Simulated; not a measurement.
## ZnSe (Stilleite): gap against volume, fitted and tested on a withheld row

System: ZnSe (Stilleite), 1 Zn and 1 Se in the cell, space group F-43m. From the study “ZnSe (Stilleite): band edges against volume”.

Method: DFT r2SCAN, spin-orbit coupling, plane waves, PAW; PAW set soft_1. Settings shared by all rows: cutoff 500 eV, 6×6×6 k-mesh, Gaussian occupations, smearing width 0.01 eV, PAW set soft 1. A parabola through the 5 volumes nearest rest with the conduction minimum at Γ gives dE_g/dlnV = -4.27 eV at V/V0 = 1, and the pressures give a bulk modulus of 65 GPa there, so the gap moves by 65 meV/GPa. Semilocal functionals usually give gaps that are too small, and light masses that are too light along with them.

Each row is one run; the cell is scaled evenly and the fractional positions agree within 0.0002.

Computed values, one withheld (times on 4 threads of Intel Xeon at 2.50GHz (Skylake/Cascade Lake), shared host):

| volume (Å³/atom) | gap (eV) | time |
| --- | --- | --- |
| 20.018 | ? | 37 s |
| 20.701 | 2.1541 | 39 s |
| 21.383 | 2.0085 | 42 s |
| 21.838 | 1.9155 | 41 s |
| 22.293 | 1.8256 | 45 s |
| 22.748 | 1.7388 | 42 s |
| 23.203 | 1.6548 | 50 s |
| 23.658 | 1.5736 | 49 s |
| 24.113 | 1.4952 | 51 s |

Q: Choose a law, fit it, and give the withheld gap (volume = 20.018 Å³/atom).

**Law.** While the same band edges bound the gap, it moves smoothly with the deformation; a parabola in u = ln(V/22.293) holds the slope and its change. In symbols, E_g = c0 + c1 u + c2 u², with gap in eV.

**Fit.** Least squares on 8 rows gives c0 = 1.82561, c1 = -4.32606 and c2 = 1.46175.

| volume (Å³/atom) | u | computed | fit | computed − fit |
| --- | --- | --- | --- | --- |
| 20.701 | -0.074091 | 2.1541 | 2.15416 | -0.00006 |
| 21.383 | -0.041677 | 2.0085 | 2.00844 | 0.00006 |
| 21.838 | -0.020621 | 1.9155 | 1.91544 | 0.00006 |
| 22.293 | 0 | 1.8256 | 1.82561 | -0.00001 |
| 22.748 | 0.020205 | 1.7388 | 1.73880 | 0.00000 |
| 23.203 | 0.040009 | 1.6548 | 1.65487 | -0.00007 |
| 23.658 | 0.059429 | 1.5736 | 1.57368 | -0.00008 |
| 24.113 | 0.078478 | 1.4952 | 1.49511 | 0.00009 |

The slope at u = 0 is -4.33 eV per unit of ln V, the volume deformation potential of the gap.

**Prediction.** At volume = 20.018 Å³/atom, u = -0.10764, so the law predicts 2.30821 eV. The computed value is 2.3075 eV, 0.00071 below the prediction (under 0.1 % of it). The row lies beyond the fitted rows, so this is an extrapolation. The miss is 12 times the rms residual of the fit, 0.00006.

[Hosts, paths, dates, database ids (printed as entryN), source tags and the programs' standing remarks are cut or masked in the printed files.]
